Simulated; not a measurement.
# KSrCO3F(011) slab (56 atoms): cost and accuracy of settings, part 4 of 4

Aim: see how far forces, energy and gap of KSrCO3F(011) slab (56 atoms) move when the settings change, and what each change costs. A setting counts as converged where the r.m.s. difference of forces stays under 1 % of the r.m.s. force.

Kohn-Sham DFT, PBE, PAW (set soft_2), plane waves.

The cell: 8 K, 8 Sr, 8 C, 24 O and 8 F. Beside vacuum, support functions can miss their usual error bounds without a warning.

So far, spacing of highest filled and lowest empty level: step 11 (the reference in detail) 1.56.

### 12. Local order

These statistics describe the geometry on which the runs were made.

Normalised to the volume that the atoms fill. Pair distribution functions g(r), in bins of 0.2 Å:

| r (Å) | total | O-O | O-C | O-F | O-K | O-Sr | C-C |
| --- | --- | --- | --- | --- | --- | --- | --- |
| 1.00 | 0.26 | 0.00 | 2.13 | 0.00 | 0.00 | 0.00 | 0.00 |
| 1.20 | 2.08 | 0.00 | 17.05 | 0.00 | 0.00 | 0.00 | 0.00 |
| 1.40 | 2.04 | 0.00 | 16.60 | 0.00 | 0.00 | 0.00 | 0.00 |
| 1.60 | 0.00 | 0.00 | 0.00 | 0.00 | 0.00 | 0.00 | 0.00 |
| 1.80 | 0.00 | 0.00 | 0.00 | 0.00 | 0.00 | 0.00 | 0.00 |
| 2.00 | 0.14 | 0.79 | 0.00 | 0.00 | 0.00 | 0.00 | 0.00 |
| 2.20 | 1.05 | 5.04 | 0.00 | 0.00 | 0.00 | 0.00 | 0.00 |
| 2.40 | 1.03 | 2.08 | 0.00 | 0.00 | 0.00 | 0.82 | 0.00 |
| 2.60 | 1.08 | 0.00 | 0.00 | 0.00 | 0.34 | 8.46 | 0.00 |
| 2.80 | 1.04 | 0.40 | 0.00 | 0.00 | 2.16 | 4.84 | 0.00 |
| 3.00 | 1.99 | 1.46 | 0.00 | 0.00 | 7.83 | 0.00 | 0.00 |
| 3.20 | 0.49 | 0.99 | 0.00 | 0.00 | 0.00 | 0.00 | 0.00 |
| 3.40 | 0.39 | 0.00 | 0.00 | 3.15 | 0.00 | 0.00 | 0.00 |
| 3.60 | 1.13 | 0.00 | 0.00 | 7.75 | 0.00 | 0.00 | 0.00 |
| 3.80 | 1.35 | 0.00 | 0.00 | 0.18 | 0.00 | 0.00 | 0.00 |
| 4.00 | 0.59 | 0.00 | 0.46 | 0.00 | 0.00 | 0.00 | 0.00 |
| 4.20 | 0.51 | 0.00 | 2.96 | 0.00 | 0.00 | 1.24 | 0.00 |
| 4.40 | 0.81 | 0.42 | 1.04 | 0.00 | 4.01 | 0.91 | 0.00 |
| 4.60 | 1.18 | 2.27 | 0.00 | 0.23 | 4.37 | 0.71 | 1.37 |
| 4.80 | 0.67 | 0.72 | 1.60 | 0.74 | 0.33 | 0.85 | 1.30 |
| 5.00 | 0.51 | 0.52 | 0.90 | 1.99 | 0.00 | 0.20 | 0.58 |
| 5.20 | 1.14 | 2.37 | 0.36 | 0.72 | 0.00 | 1.25 | 5.40 |
| 5.40 | 1.20 | 1.54 | 1.68 | 0.68 | 0.00 | 2.37 | 2.56 |
| 5.60 | 0.86 | 1.04 | 0.65 | 0.24 | 0.00 | 0.48 | 0.00 |
| 5.80 | 0.41 | 0.10 | 0.00 | 0.00 | 0.14 | 0.00 | 0.00 |
| 6.00 | 0.50 | 0.00 | 0.07 | 0.00 | 2.66 | 0.00 | 0.00 |
| 6.20 | 0.45 | 0.00 | 1.84 | 0.00 | 0.98 | 0.26 | 0.00 |
| 6.40 | 0.76 | 0.48 | 2.54 | 0.00 | 0.00 | 1.09 | 0.00 |

Bonds by pair of elements; cutoffs follow the first minimum of g(r), held within bounds set by covalent radii, and pairs that aren't listed don't count as bonded:

| pair A-B | cutoff (Å) | bonds | mean length (Å) | spread (Å) | shortest (Å) | B about A | A about B |
| --- | --- | --- | --- | --- | --- | --- | --- |
| O-C | 1.73 | 24 | 1.30 | 0.114 | 1.07 | 1 | 3 |
| O-K | 3.43 | 36 | 2.94 | 0.085 | 2.65 | 1.5 | 4.5 |
| O-Sr | 3.23 | 40 | 2.65 | 0.1 | 2.44 | 1.67 | 5 |
| F-K | 3.46 | 16 | 3.04 | 0.102 | 2.86 | 2 | 2 |
| F-Sr | 2.95 | 12 | 2.33 | 0.08 | 2.19 | 1.5 | 1.5 |

How many atoms have how many bonded neighbours:

| element | mean | 2 | 3 | 4 | 5 | 6 | 7 |
| --- | --- | --- | --- | --- | --- | --- | --- |
| C | 3 | 0 | 8 | 0 | 0 | 0 | 0 |
| F | 3.5 | 4 | 0 | 0 | 4 | 0 | 0 |
| K | 6.5 | 0 | 0 | 0 | 0 | 4 | 4 |
| O | 4.17 | 0 | 8 | 4 | 12 | 0 | 0 |
| Sr | 6.5 | 0 | 0 | 0 | 0 | 4 | 4 |

Bond angles (no mean is given where the spread exceeds 20°):

| angle | count | mean (°) | spread (°) |
| --- | --- | --- | --- |
| O-Sr-O | 84 | - | - |
| F-K-O | 68 | - | - |
| K-O-Sr | 64 | 86.7 | 2.7 |
| O-K-O | 64 | - | - |
| F-Sr-O | 56 | 90.3 | 3.4 |

Bond length by coordination (bonds to H left out):

| element | coordination | atoms | mean bond length (Å) |
| --- | --- | --- | --- |
| F | 2 | 4 | 2.64 |
| F | 5 | 4 | 2.78 |
| K | 6 | 4 | 2.96 |
| K | 7 | 4 | 2.98 |
| O | 3 | 8 | 2.31 |
| O | 4 | 4 | 2.39 |
| O | 5 | 12 | 2.49 |
| Sr | 6 | 4 | 2.55 |
| Sr | 7 | 4 | 2.60 |

For some of the pairs, g(r) has its first main peak near 2.24 Å (O-O), 1.24 Å (O-C), 3.54 Å (O-F), 2.95 Å (O-K) and 2.63 Å (O-Sr). With the cutoffs above, all C atoms have 3, 50 % of F atoms have 2 and as many 5, 50 % of K atoms have 6 and as many 7 and 50 % of O atoms have 5 bonded neighbours.

Local excerpt of 13 atoms (numbers count through the whole input) about O48, which has 4 bonded neighbours where the commonest count for O is 5; x, y, z are measured from there.

| atom | x | y | z | distance (Å) | bonds | Löwdin charge (e) | Fx | Fy | Fz (eV/Å) |
| --- | --- | --- | --- | --- | --- | --- | --- | --- | --- |
| O48 | 0.00 | 0.00 | 0.00 | 0.00 | 4 | -0.65 | -0.48 | 0.67 | 1.04 |
| C45 | 0.01 | 0.92 | 0.93 | 1.31 | 3 | 0.67 | -8.07 | -2.02 | -1.61 |
| O46 | 0.95 | 1.38 | 1.45 | 2.22 | 5 | -0.56 | 7.75 | 2.49 | 2.59 |
| O19 | -1.18 | 1.46 | 1.49 | 2.40 | 5 | -0.80 | 0.50 | -1.82 | -1.77 |
| Sr16 | -2.56 | -0.16 | -0.02 | 2.57 | 6 | 1.81 | -0.69 | 1.75 | -1.50 |
| Sr44 | 2.62 | 0.02 | -0.06 | 2.62 | 6 | 1.82 | 0.51 | -0.28 | -0.83 |
| K1 | -0.09 | -2.93 | 0.52 | 2.98 | 7 | 0.84 | 0.05 | -0.39 | -0.24 |
| F56 | 2.45 | -1.74 | 1.61 | 3.41 | 5 | -0.79 | -0.12 | 0.86 | -1.04 |
| F49 | 2.70 | 1.57 | -1.60 | 3.51 | 2 | -0.79 | -0.20 | 0.76 | 0.38 |
| F21 | -2.61 | 1.65 | -1.70 | 3.52 | 2 | -0.80 | 0.02 | -0.23 | 1.38 |
| F28 | -2.69 | -1.89 | 1.51 | 3.62 | 5 | -0.79 | 0.12 | -0.01 | -0.11 |
| Sr51 | -0.08 | 3.10 | 3.09 | 4.37 | 7 | 1.78 | -0.51 | 1.09 | 1.15 |
| K43 | 2.57 | 3.63 | 0.37 | 4.46 | 7 | 0.84 | -0.08 | -0.29 | -0.11 |

The column of bonds counts only the pairs O-C within 1.73 Å, O-K within 3.43 Å, O-Sr within 3.23 Å, F-K within 3.46 Å, F-Sr within 2.95 Å; other neighbours, such as metal atoms beside each other in a compound, aren't counted, and periodic images can show an atom twice.

### 13. What came out

```yaml
free_energy_per_atom: -1121.0878 eV/atom
r_m_s_force_component: 3.663 eV/Å
spacing_of_highest_filled_and_lowest_empty_level: 1.556 eV
potential_in_mid_vacuum_over_the_fermi_level: 4.455 eV
wall_time_of_the_8_dft_runs: 7.5 min
```

In words: Tightening the reference moves its forces by 0.15 % with a cutoff of 600 eV and 0.092 % with cutting off the images along the normal, within the tolerance. No finished run tests a denser k-mesh on its own, so convergence there is open. Of the other numerical variants, basis.xc_grid = 4 and scf.mixing.preconditioner = "ldos" (5.0e-4 %) and support functions medium (0.23 %) stay within 1 % of the reference. Among the changes of functional, dispersion, potentials or spin set against this reference that can be judged, r2SCAN+rVV10 (500 eV) moves the forces most, by 201 meV/Å r.m.s. (5.5 %). Left aside here: spin polarised (0.025 meV/Å). At 56 atoms the run with support functions medium takes roughly 3.3 times the time of plane waves (whose run also made extra analyses, so the like-for-like ratio is larger), in 13 SCF cycles against 10. In energy the support functions at preset levels lie below plane waves at 420 eV. Their grid holds more waves than that cutoff, so part of the difference is likely the reference's own basis error.

Between filled and empty levels lie 1.56 eV on the run's k-points; the mesh holds the band edges only if they fold onto it, so the gap at this level can be narrower or closed, and states at the surface or the caps may set it. The potential stands 5.28 eV above the highest filled level over the upper face and 5.24 eV under the lower one, a reading of the ionisation potential at this level on the run's k-points, but a rough one: there is no dipole correction, and the values are taken inside the vacuum, not at the faces. With the cutoffs above, all C atoms have 3, 50 % of F atoms have 2 and as many 5, 50 % of K atoms have 6 and as many 7 and 50 % of O atoms have 5 bonded neighbours.

Caveats: The geometry was built by rule, was displaced at random and isn't relaxed at this level: its force components are 3.7 eV/Å r.m.s. The published positions, changed by the recipe (random displacements or longer bonds to H), lie far from the minimum at this level of theory.

Measured cost of this study's runs, whether or not they are used above (KSrCO3F, 56 atoms, k-mesh 2×1×1), all on 8 threads of Arm Neoverse V2, shared host:

| run | level | cutoff | runs | wall time |
| --- | --- | --- | --- | --- |
| SCF and DOS | PBE | 420 eV | 3 | 28 to 58 s each |
| SCF and DOS | BLYP | 420 eV | 1 | 26 s |
| SCF and DOS | r2SCAN+rVV10 | 500 eV | 1 | 2.1 min |
| SCF | PBE, medium-accuracy support functions | 631 eV | 1 | 93 s |
| SCF and DOS | PBE | 600 eV | 1 | 47 s |
| SCF and DOS | PBE, spin-polarised | 420 eV | 1 | 43 s |

[Logs are printed without paths, hosts, clocks, repeated set-up lines and the standing remarks that a program may print on its own settings, such as how far it seeks lower states.]

[Hosts, paths, dates, database ids (printed as entryN), source tags and the programs' standing remarks are cut or masked in the printed files.]
